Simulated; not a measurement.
# Optical response of a layer of TiS2 (model structure)

Wanted: the polarisability per area and the absorbance of a TiS2 (model structure) sheet. The cell was made here by substitution or stacking, whether or not such a phase is known.

Program: an electronic-structure code. Level of theory: DFT, PBE, plane-wave PAW, default files, scalar-relativistic, independent-particle optical response without local fields. Results are calculated unless marked as measured.

## 1. The starting structure

The cell holds 3 atoms: 1 Ti and 2 S. Its edges and angles: a = 3.297 Å, b = 3.297 Å, c = 29.515 Å, α = 90.0°, β = 90.0°, γ = 120.0°. All Se replaced by S in a single layer of TiSe2. Vacuum lies along c. The height across the vacuum is the one that the program set for its solve, not the one typed.

## 2. Relaxation

Spectra hang on bond lengths, so the cell is first brought to its minimum.

This step: DFT, PBE, plane-wave PAW, default files, scalar-relativistic, relaxation.

Contents of input.yaml:

```yaml
crystal:
  lattice:
    - [3.29732, 0.0, 0.0]
    - [-1.64866, 2.85556289, 0.0]
    - [0.0, 0.0, 19.0644416]
  atoms:
    - { symbol: Ti, position: [0.33333333, 0.66666667, 0.5] }
    - { symbol: S, position: [0.0, 0.0, 0.57494559] }
    - { symbol: S, position: [0.66666667, 0.33333333, 0.42505441] }
  periodic: [true, true, false]
kpoints:
  mp_grid: { grid: [9, 9, 1] }
scf:
  occupations: { method: fermi_dirac, width: 0.05 }
hamiltonian:
  xc: pbe
  pseudopotentials: { kind: paw }
output:
  forces: true
  stress: true
relax:
  f_tol: 0.02
  max_steps: 50
  cell: {}
```

Started as:

```sh
dft run input.yaml --threads 4 --pin off --max-ram 8192MiB --backend cpu --events-out ev --progress --plain --runs-dir out
```

Numbers of over 12 decimals in the logs are rounded to 6 here.

The log of the run:

```text
Warning: crystal.periodic: the lattice vector that does not repeat stood 0.000° off the slab's normal, 19.064 Å along it as the deck builds it. The run solves the slab on a vector along the normal, 29.515 Å long, with every atom where it was (on the deck's vector they left 16.21 Å outside them, and the widest stretch free of ions among them is 1.43 Å). A fractional position that the run reports is one of the run's ce [...]
crystal.periodic: the lattice vector that does not repeat stood 0.000° off the slab's normal, 19.064 Å along it as the deck builds it. The run solves the slab on a vector along the normal, 29.515 Å long, with every atom where it was (on the deck's vector they left 16.21 Å outside them, and the widest stretch free of ions among them is 1.43 Å). A fractional position that the run reports is one of the run's cell, which [...]
Engine: dft, aarch64-unknown-linux-gnu
Pseudopotentials: kind: paw
Pseudopotential: Ti, paw, valence charge 12, recommended cutoff 420 eV (normal), Ti.paw
Pseudopotential: S, paw, valence charge 6, recommended cutoff 420 eV (normal), S.paw
Functional definition: PBE
  parameter kappa = 0.804
  parameter beta = 0.066725
  exchange = pbe_x(kappa = kappa, mu = beta*pi^2/3)
  correlation = pbe_c(beta = beta)
Crystal: 3 atoms, lattice volume = 277.906 Å³
Basis set: ecut = 420 eV, 5535 PW (Γ), exchange–correlation on 48×48×400 points (8 copies of the dense FFT grid, shifted against one another)
Bands: 16, of which v1, the nominal top of the filled ones, is band 12 counted from 1 (11 counted from 0)
Symmetry: 12 space group operations
Space group: P-3m1 (ITA 164), of the structure as read, at distance tolerance 6.5e-5 Å
k-points: 12 of 81
Non-local potential: Ti, projectors of the file, l = 0: 3, l = 1: 2, l = 2: 3, l = 3: 1
Non-local potential: S, projectors of the file, l = 0: 2, l = 1: 2, l = 2: 2
PAW form: soft (Blöchl's): semilocal exchange-correlation on the pseudo side does not see the compensation charge
PAW one-centre angular grid: Ti, 590 points (default); XC on 64 Gauss nodes
PAW one-centre angular grid: S, 110 points (default); XC on 64 Gauss nodes
Initial density: superposition of atomic densities (neutral atoms: chi_scale 0, normalization atom), corrected by the library's trained network
Initial wavefunctions: pseudopotential atomic-orbital guess
Functional: x = pbe(κ = 0.804, μ = 0.219515), c = pbe(β = 0.066725)
SCF iter   1: F=—  HF=-4307.602861 eV  |F-HF|=—  |Δ(HF+E_count)|=         —  Δρ=1.06e-3  dr2=5.78e-3  ethr=1.77e-3  ⟨swp⟩=12.2  Hψ=1655  notcnv=0
preconditioner: auto → LDOS  [insulator: Δε(μ)=0.435 eV  Ē_g=7.282 eV  σ=0.050 eV  W_gap=0.68  n_scr=16 (ndim 8)  ℏωp=8.9 eV  f_vac=0.771  D(μ)=0.69/eV (n_scr^D=6)  ε∞_Penn≈2.5  β→1.0]
SCF iter   2: F=—  HF=-4307.604302 eV  |F-HF|=—  |Δ(HF+E_count)|=   1.44e-3  Δρ=9.53e-4  dr2=8.62e-3  ethr=2.41e-5  ⟨swp⟩=3.1  Hψ=569  notcnv=0
SCF iter   3: F=—  HF=-4307.603291 eV  |F-HF|=—  |Δ(HF+E_count)|=   1.01e-3  Δρ=3.58e-4  dr2=9.40e-4  ethr=2.41e-5  ⟨swp⟩=2.2  Hψ=314  notcnv=0
SCF iter   4: F=—  HF=-4307.603153 eV  |F-HF|=—  |Δ(HF+E_count)|=   1.39e-4  Δρ=5.62e-5  dr2=2.15e-5  ethr=3.92e-6  ⟨swp⟩=3.2  Hψ=328  notcnv=0
SCF iter   5: F=—  HF=-4307.603038 eV  |F-HF|=—  |Δ(HF+E_count)|=   1.14e-4  Δρ=1.61e-5  dr2=1.00e-6  ethr=8.95e-8  ⟨swp⟩=3.2  Hψ=390  notcnv=0
SCF iter   6: F=-4307.603039 eV  HF=-4307.603039 eV  |F-HF|=1.32e-7  |Δ(HF+E_count)|=   5.27e-7  Δρ=4.92e-6  dr2=8.06e-8  ethr=4.17e-10  ⟨swp⟩=5.2  Hψ=1134  notcnv=0
SCF 1 converged in 6 iterations: F = -4307.603039 eV  dr2 = 8.06e-8
  greatest PAW one-centre occupation: 0.999 electrons in one spin orbital (limit 2), on the Ti atom at site 0 (counted from 0), in its partial waves of l = 0
relax step   1: F+E_penalty+E_count = -4307.60303914 eV  Δ(F+E_penalty+E_count) = +0.000e0 eV  max|allowed force component| = 5.516e-1 eV/Å  Δτ_max = 0.0000 Å  P = +4.757 N/m  Ω = 277.906 Å³  fix = [c, alpha, beta]  reactions: c +0.000 N/m  (6 SCF iters, dr2 threshold 1.00e-7 eV, accepted)
Crystal: 3 atoms, lattice volume = 291.962 Å³
Basis set: ecut = 420 eV, 5763 PW (Γ), exchange–correlation on 48×48×400 points (8 copies of the dense FFT grid, shifted against one another)
Initial density: handed on by an earlier stage of this run
Initial wavefunctions: those handed on with the density
iter 1 solved again at ethr=3.32e-4 eV; its pass at ethr=3.10e-3 eV (dr2=7.97e-2 eV) is discarded
SCF iter   1: F=—  HF=-4307.696186 eV  |F-HF|=—  |Δ(HF+E_count)|=         —  Δρ=2.90e-3  dr2=8.14e-2  ethr=3.32e-4  ⟨swp⟩=1.9  Hψ=1833  notcnv=0
preconditioner: auto → LDOS  [insulator: Δε(μ)=0.558 eV  Ē_g=7.063 eV  σ=0.050 eV  W_gap=0.58  n_scr=16 (ndim 8)  ℏωp=8.7 eV  f_vac=0.773  D(μ)=0.71/eV (n_scr^D=6)  ε∞_Penn≈2.5  β→1.0]
SCF iter   2: F=—  HF=-4307.718641 eV  |F-HF|=—  |Δ(HF+E_count)|=   2.25e-2  Δρ=5.18e-3  dr2=2.52e-1  ethr=3.32e-4  ⟨swp⟩=3.4  Hψ=391  notcnv=0  recentre
SCF iter   3: F=—  HF=-4307.685400 eV  |F-HF|=—  |Δ(HF+E_count)|=   3.32e-2  Δρ=6.41e-4  dr2=3.28e-3  ethr=3.32e-4  ⟨swp⟩=3.3  Hψ=402  notcnv=0
SCF iter   4: F=—  HF=-4307.685051 eV  |F-HF|=—  |Δ(HF+E_count)|=   3.49e-4  Δρ=1.06e-4  dr2=2.49e-5  ethr=1.36e-5  ⟨swp⟩=2.7  Hψ=343  notcnv=0
SCF iter   5: F=—  HF=-4307.684929 eV  |F-HF|=—  |Δ(HF+E_count)|=   1.22e-4  Δρ=3.89e-5  dr2=2.43e-6  ethr=1.04e-7  ⟨swp⟩=3.5  Hψ=454  notcnv=0
SCF iter   6: F=—  HF=-4307.684931 eV  |F-HF|=—  |Δ(HF+E_count)|=   2.26e-6  Δρ=3.65e-5  dr2=3.57e-6  ethr=1.25e-9  ⟨swp⟩=7.8  Hψ=1035  notcnv=0
SCF iter   7: F=-4307.684931 eV  HF=-4307.684931 eV  |F-HF|=4.61e-8  |Δ(HF+E_count)|=   7.31e-7  Δρ=4.89e-6  dr2=5.79e-8  ethr=1.25e-9  ⟨swp⟩=4.4  Hψ=926  notcnv=0
SCF 2 converged in 7 iterations: F = -4307.684931 eV  dr2 = 5.79e-8
relax step   2: F+E_penalty+E_count = -4307.68493050 eV  Δ(F+E_penalty+E_count) = -8.189e-2 eV  max|allowed force component| = 1.450e-1 eV/Å  Δτ_max = 0.0047 Å  P = +1.154 N/m  Ω = 291.962 Å³  energy of the carried Pulay correction = -1.716e-4 eV  fix = [c, alpha, beta]  reactions: c +0.000 N/m  (7 SCF iters, dr2 threshold 3.00e-7 eV, accepted)
Crystal: 3 atoms, lattice volume = 296.447 Å³
Basis set: ecut = 420 eV, 5835 PW (Γ), exchange–correlation on 48×48×400 points (8 copies of the dense FFT grid, shifted against one another)
iter 1 solved again at ethr=3.99e-5 eV; its pass at ethr=3.10e-3 eV (dr2=9.58e-3 eV) is discarded
SCF iter   1: F=—  HF=-4307.692290 eV  |F-HF|=—  |Δ(HF+E_count)|=         —  Δρ=9.69e-4  dr2=8.89e-3  ethr=3.99e-5  ⟨swp⟩=2.2  Hψ=1785  notcnv=0
preconditioner: auto → LDOS  [insulator: Δε(μ)=0.557 eV  Ē_g=6.931 eV  σ=0.050 eV  W_gap=0.52  n_scr=16 (ndim 8)  ℏωp=8.6 eV  f_vac=0.772  D(μ)=0.69/eV (n_scr^D=6)  ε∞_Penn≈2.5  β→1.0]
SCF iter   2: F=—  HF=-4307.695138 eV  |F-HF|=—  |Δ(HF+E_count)|=   2.85e-3  Δρ=1.88e-3  dr2=3.18e-2  ethr=3.70e-5  ⟨swp⟩=2.2  Hψ=329  notcnv=0  recentre
SCF iter   3: F=—  HF=-4307.691199 eV  |F-HF|=—  |Δ(HF+E_count)|=   3.94e-3  Δρ=2.17e-4  dr2=3.71e-4  ethr=3.70e-5  ⟨swp⟩=3.0  Hψ=358  notcnv=0
SCF iter   4: F=—  HF=-4307.691148 eV  |F-HF|=—  |Δ(HF+E_count)|=   5.17e-5  Δρ=3.09e-5  dr2=1.90e-6  ethr=1.55e-6  ⟨swp⟩=2.8  Hψ=342  notcnv=0
SCF iter   5: F=—  HF=-4307.691031 eV  |F-HF|=—  |Δ(HF+E_count)|=   1.17e-4  Δρ=1.14e-5  dr2=1.71e-7  ethr=1.25e-9  ⟨swp⟩=8.2  Hψ=1050  notcnv=0
SCF iter   6: F=-4307.691031 eV  HF=-4307.691031 eV  |F-HF|=2.60e-7  |Δ(HF+E_count)|=   3.12e-7  Δρ=1.06e-5  dr2=2.71e-7  ethr=7.13e-10  ⟨swp⟩=4.0  Hψ=891  notcnv=0
SCF 3 converged in 6 iterations: F = -4307.691031 eV  dr2 = 2.71e-7
relax step   3: F+E_penalty+E_count = -4307.69103092 eV  Δ(F+E_penalty+E_count) = -6.100e-3 eV  max|allowed force component| = 2.498e-3 eV/Å  Δτ_max = 0.0005 Å  P = +0.139 N/m  Ω = 296.447 Å³  energy of the carried Pulay correction = -2.246e-4 eV  fix = [c, alpha, beta]  reactions: c +0.000 N/m  (6 SCF iters, dr2 threshold 3.00e-7 eV, accepted)
[...]
relax step   4: F+E_penalty+E_count = -4307.69112534 eV  Δ(F+E_penalty+E_count) = -9.442e-5 eV  max|allowed force component| = 2.011e-2 eV/Å  Δτ_max = 0.0055 Å  P = +0.003 N/m  Ω = 297.825 Å³  energy of the carried Pulay correction = -2.407e-4 eV  fix = [c, alpha, beta]  reactions: c +0.000 N/m  (6 SCF iters, dr2 threshold 2.92e-8 eV, accepted)
[...]
relax step   5: F+E_penalty+E_count = -4307.69117956 eV  Δ(F+E_penalty+E_count) = -5.422e-5 eV  max|allowed force component| = 2.830e-4 eV/Å  Δτ_max = 0.0025 Å  P = -0.002 N/m  Ω = 297.513 Å³  energy of the carried Pulay correction = -2.371e-4 eV  fix = [c, alpha, beta]  reactions: c +0.000 N/m  (5 SCF iters, dr2 threshold 2.53e-8 eV, accepted)
Initial wavefunctions: pseudopotential atomic-orbital guess (no wavefunctions were taken with the density)
iter 1 solved again at ethr=3.34e-7 eV; its pass at ethr=3.10e-3 eV (dr2=8.01e-5 eV) is discarded
SCF iter   1: F=—  HF=-4307.690624 eV  |F-HF|=—  |Δ(HF+E_count)|=         —  Δρ=9.41e-5  dr2=6.43e-7  ethr=3.34e-7  ⟨swp⟩=4.9  Hψ=2385  notcnv=0
preconditioner: auto → LDOS  [insulator: Δε(μ)=0.564 eV  Ē_g=6.895 eV  σ=0.050 eV  W_gap=0.53  n_scr=16 (ndim 8)  ℏωp=8.6 eV  f_vac=0.772  D(μ)=0.69/eV (n_scr^D=6)  ε∞_Penn≈2.6  β→1.0]
SCF iter   2: F=—  HF=-4307.691496 eV  |F-HF|=—  |Δ(HF+E_count)|=   8.72e-4  Δρ=7.62e-6  dr2=3.89e-7  ethr=2.68e-9  ⟨swp⟩=4.2  Hψ=490  notcnv=0
SCF iter   3: F=—  HF=-4307.691496 eV  |F-HF|=—  |Δ(HF+E_count)|=   5.17e-9  Δρ=1.10e-5  dr2=8.40e-7  ethr=1.62e-9  ⟨swp⟩=2.5  Hψ=326  notcnv=0
SCF iter   4: F=—  HF=-4307.691496 eV  |F-HF|=—  |Δ(HF+E_count)|=   1.19e-7  Δρ=4.44e-7  dr2=3.65e-10  ethr=1.62e-9  ⟨swp⟩=2.4  Hψ=265  notcnv=0
SCF iter   5: F=—  HF=-4307.691496 eV  |F-HF|=—  |Δ(HF+E_count)|=   8.70e-8  Δρ=3.96e-7  dr2=4.79e-10  ethr=1.52e-12  ⟨swp⟩=4.2  Hψ=536  notcnv=0
SCF iter   6: F=—  HF=-4307.691496 eV  |F-HF|=—  |Δ(HF+E_count)|=   3.15e-9  Δρ=8.05e-8  dr2=2.76e-11  ethr=1.52e-12  ⟨swp⟩=3.0  Hψ=389  notcnv=0
SCF iter   7: F=-4307.691496 eV  HF=-4307.691496 eV  |F-HF|=2.19e-9  |Δ(HF+E_count)|=   1.20e-9  Δρ=2.21e-8  dr2=3.21e-12  ethr=1.00e-12  ⟨swp⟩=9.2  Hψ=1153  notcnv=0
SCF 6 converged in 7 iterations: F = -4307.691496 eV  dr2 = 3.21e-12
relax step   6: F+E_penalty+E_count = -4307.69149568 eV  Δ(F+E_penalty+E_count) = -3.161e-4 eV  max|allowed force component| = 1.908e-4 eV/Å  Δτ_max = 0.0000 Å  P = +0.005 N/m  Ω = 297.513 Å³  fix = [c, alpha, beta]  reactions: c +0.000 N/m  stress off target by 5.42e-3 N/m on what of the cell is left free  SCF on the basis re-selected at this cell (its energy is not comparable with the rows above)  (7 SCF iters)
basis re-selected at this cell: Δ(F+E_penalty+E_count) = -3.161e-4 eV, ΔP = +0.008 N/m vs the last step (what re-selecting the basis moved, of the pressure what is left beyond the Pulay correction that the steps carried, after the strain that the cell walked since its last selection, with what the two solves' SCF thresholds leave and, on support functions, any second-order correction that the steps lacked; it is no m [...]
SCF converged after 7 iterations
Free energy (F): -4307.691496 eV
Harris-Foulkes:  -4307.691496 eV  (|F-HF|=2.19e-9)
Internal energy: -4307.685927 eV  (E = F + TS)
E sigma→0 (E₀):  -4307.688712 eV
Entropy (-TS):   -0.005568 eV (-1.856 meV/atom)
Fermi energy:    -5.784288 eV
--- Per-component energies (eV) ---
  E_band       = -540.902123
  E_kinetic    = 484.628296
  E_local      = -32652.663621  (includes V_loc(G=0)·N_el)
  E_nonlocal   = 62.605514
  E_hartree    = 16020.121355
  E_xc         = -292.130478
  E_vxc        = -297.327992  (∫ρ·V_xc dr)
  E_paw        = -2246.718641  (= ΣΔE_a)
  E_vpaw       = -178.387002  (= ΣTr[D̂ρ^β])
  E_aug_tail   = 0.000135  (compensation charges beyond the density's cutoff)
  E_ewald      = 14316.471513
  E_smearing   = -0.005568  (= −TS)
  E_closure    = 0.000000  (closes the sum)
  Σ components = -4307.691496   (vs F -4307.691496, Δ=0.00e0)
--- Forces (eV/Å), atoms counted from 1 ---
  atom   1  Ti    -0.00000000     0.00000000     0.00000000
  atom   2  S      0.00000000     0.00000000     0.00019077
  atom   3  S      0.00000000    -0.00000000    -0.00019077
  max |Σ_I F_I| component: 1.85e-17 eV/Å
--- 2D stress c σ (N/m, compression-positive) ---
        0.005420       0.000000       0.000000
       -0.000000       0.005420       0.000000
        0.000000       0.000000       0.000000
  P = ½ c Tr σ = 0.0054 N/m
--- Relaxed structure (5 steps of the walk, 5 accepted, 1 SCFs on fresh bases) ---
  F+E_penalty+E_count = -4307.69149568 eV   max|allowed force component| = 1.908e-4 eV/Å   (the final SCF, on the basis selected at the relaxed cell)
  cell:  # Å, volume = 297.5133 Å³
    - [3.411655, 0.0, 0]
    - [-1.705828, 2.954580, 0]
    - [0, 0, 29.515183]
  atoms:
    - { symbol: Ti, position: [0.333333, 0.666667, 0.322960] }
    - { symbol: S, position: [0, 0, 0.371125] }
    - { symbol: S, position: [0.666667, 0.333333, 0.274795] }
```

Run time: 6.1 s. Hardware: 4 threads of Arm Neoverse V1, shared host; peak memory 0.56 GiB.

With the open boundary the program solves in a cell lengthened to 29.5 Å along the normal; volumes below are of that cell.

The steps of the relaxation:

```tsv
step	energy less that of the first step (eV)	largest force component (eV/Å)	volume (Å³)
1	0.0000	0.5516	277.91
2	-0.0819	0.1450	291.96
3	-0.0880	0.0025	296.45
4	-0.0881	0.0201	297.83
5	-0.0881	0.0003	297.51
6*	-0.0885	0.0002	297.51
```

Relaxation steps marked * repeat the geometry before them on a plane-wave basis chosen anew for their cell, so energy and pressure can jump there.

The run keeps the 12 symmetry operations that it works with, so distortions that break them were not tested.

```tsv
cell as run	before	after	change
a (Å)	3.297	3.412	+3.5 %
b (Å)	3.297	3.412	+3.5 %
```

The relaxed structure:

```xyz
3
Lattice="3.4117 0.0000 0.0000 -1.7058 2.9546 0.0000 0.0000 0.0000 29.5152" Properties=species:S:1:pos:R:3
Ti    0.0000    1.9697    9.5322
S     0.0000    0.0000   10.9538
S     1.7058    0.9849    8.1106
```

The relaxation ends with a largest force component of 1.9e-4 eV/Å.

## 3. Ground state and bands

The self-consistent density comes first; it also tells whether there is a gap, which decides the occupations and the need for a Drude term.

This step: DFT, PBE, plane-wave PAW, default files, scalar-relativistic, ground state.

The cell differs from the one that the last finished run ended in (c 29.515 → 17.840 Å).

Contents of input.yaml:

```yaml
crystal:
  lattice:
    - [3.4116553652, 0.0, 0.0]
    - [-1.7058276826, 2.9545802152, 0.0]
    - [0.0, 0.0, 17.84]
  atoms:
    - { symbol: Ti, position: [0.3333333333, 0.6666666667, 0.5] }
    - { symbol: S, position: [0.0, 0.0, 0.5796865468] }
    - { symbol: S, position: [0.6666666667, 0.3333333333, 0.4203134532] }
kpoints:
  mp_grid: { grid: [9, 9, 1] }
  band_path:
    path:
      - [0.0, 0.0, 0.0]
      - [0.5, 0.0, 0.0]
      - [0.33333333, 0.33333333, 0.0]
      - [0.0, 0.0, 0.0]
    npoints: 20
scf:
  occupations: { method: fermi_dirac, width: 0.05 }
  n_extra_bands: 7
hamiltonian:
  xc: pbe
  pseudopotentials: { kind: paw }
output:
  forces: true
  stress: true
  populations: true
  write_bands: true
```

The log of the run:

```text
[...]
Crystal: 3 atoms, lattice volume = 179.827 Å³
Basis set: ecut = 420 eV, 3527 PW (Γ), exchange–correlation on 48×48×240 points (8 copies of the dense FFT grid, shifted against one another)
Bands: 19, of which v1, the nominal top of the filled ones, is band 12 counted from 1 (11 counted from 0)
Symmetry: 12 space group operations
[...]
k-points: 12 of 81
[...]
SCF iter   1: F=—  HF=-4307.690227 eV  |F-HF|=—  |Δ(HF+E_count)|=         —  Δρ=1.86e-3  dr2=1.43e-2  ethr=1.77e-3  ⟨swp⟩=8.6  Hψ=1507  notcnv=0  defer=1
[...]
SCF iter   6: F=-4307.691496 eV  HF=-4307.691495 eV  |F-HF|=1.05e-7  |Δ(HF+E_count)|=   3.93e-7  Δρ=4.54e-6  dr2=4.80e-8  ethr=4.17e-10  ⟨swp⟩=11.1  Hψ=1283  notcnv=0
SCF 1 converged in 6 iterations: F = -4307.691496 eV  dr2 = 4.80e-8
[...]
NSCF: frozen V_eff on 61 k-points
SCF converged after 6 iterations
Free energy (F): -4307.691496 eV
[...]
Internal energy: -4307.685928 eV  (E = F + TS)
E sigma→0 (E₀):  -4307.688712 eV
Entropy (-TS):   -0.005567 eV (-1.856 meV/atom)
Fermi energy:    -1.444285 eV
[...]
--- Forces (eV/Å), atoms counted from 1 ---
  atom   1  Ti     0.00000000     0.00000000     0.00000000
  atom   2  S     -0.00000000    -0.00000000     0.00022713
  atom   3  S     -0.00000000     0.00000000    -0.00022713
  max |Σ_I F_I| component: 1.85e-17 eV/Å
--- Stress (GPa, compression-positive) ---
        0.003352      -0.000000      -0.000000
        0.000000       0.003352      -0.000000
        0.000000      -0.000000       0.000674
  P = ⅓ Tr σ = 0.0025 GPa (0.025 kbar)
--- Band table (eV; the first three rows and the last of 12) ---
  k-point 0: bands = [... 8 lower, -4.2114, -2.8647, -1.4380, -1.4380, -1.0040, -1.0040, -0.3676, 2.1563, ... 3 higher]
  k-point 1: bands = [... 8 lower, -4.1626, -2.5567, -2.4872, -2.0016, -0.8333, -0.4704, -0.1150, 1.7021, ... 3 higher]
  k-point 2: bands = [... 8 lower, -4.0754, -3.9983, -2.5621, -2.4240, -1.0077, -0.0369, 0.2034, 1.3869, ... 3 higher]
  k-point 11: bands = [... 8 lower, -5.4720, -4.0906, -3.8472, -3.8472, -0.3252, 0.1527, 0.1527, 1.7558, ... 3 higher]
--- Löwdin populations: 3 sites ---
  site symbol       q [e]
     0     Ti     11.2082
     1      S      6.3176
     2      S      6.3176
  spilling = 0.006520 (of n_electrons = 24.000000)
```

It took 1.7 s on 4 threads; peak memory 0.46 GiB.

Numbers from this step:

| Quantity | Value |
| --- | --- |
| free energy | -4307.6915 eV |
| Fermi energy | -1.444 eV |
| electrons | 24 |
| symmetry operations | 12 |
| gap on the path | 0.05521 eV |
| least direct gap on the path | 0.4340 eV |

The gap, 0.06 eV, is so small that the occupations stay smeared, and the carriers that the smearing makes get a Drude term.

(Continued in part 2 of 2.)

[Logs are printed without paths, hosts, clocks, repeated set-up lines and the standing remarks that a program may print on its own settings, such as how far it seeks lower states.]

[Hosts, paths, dates, database ids (printed as entryN), source tags and the programs' standing remarks are cut or masked in the printed files.]
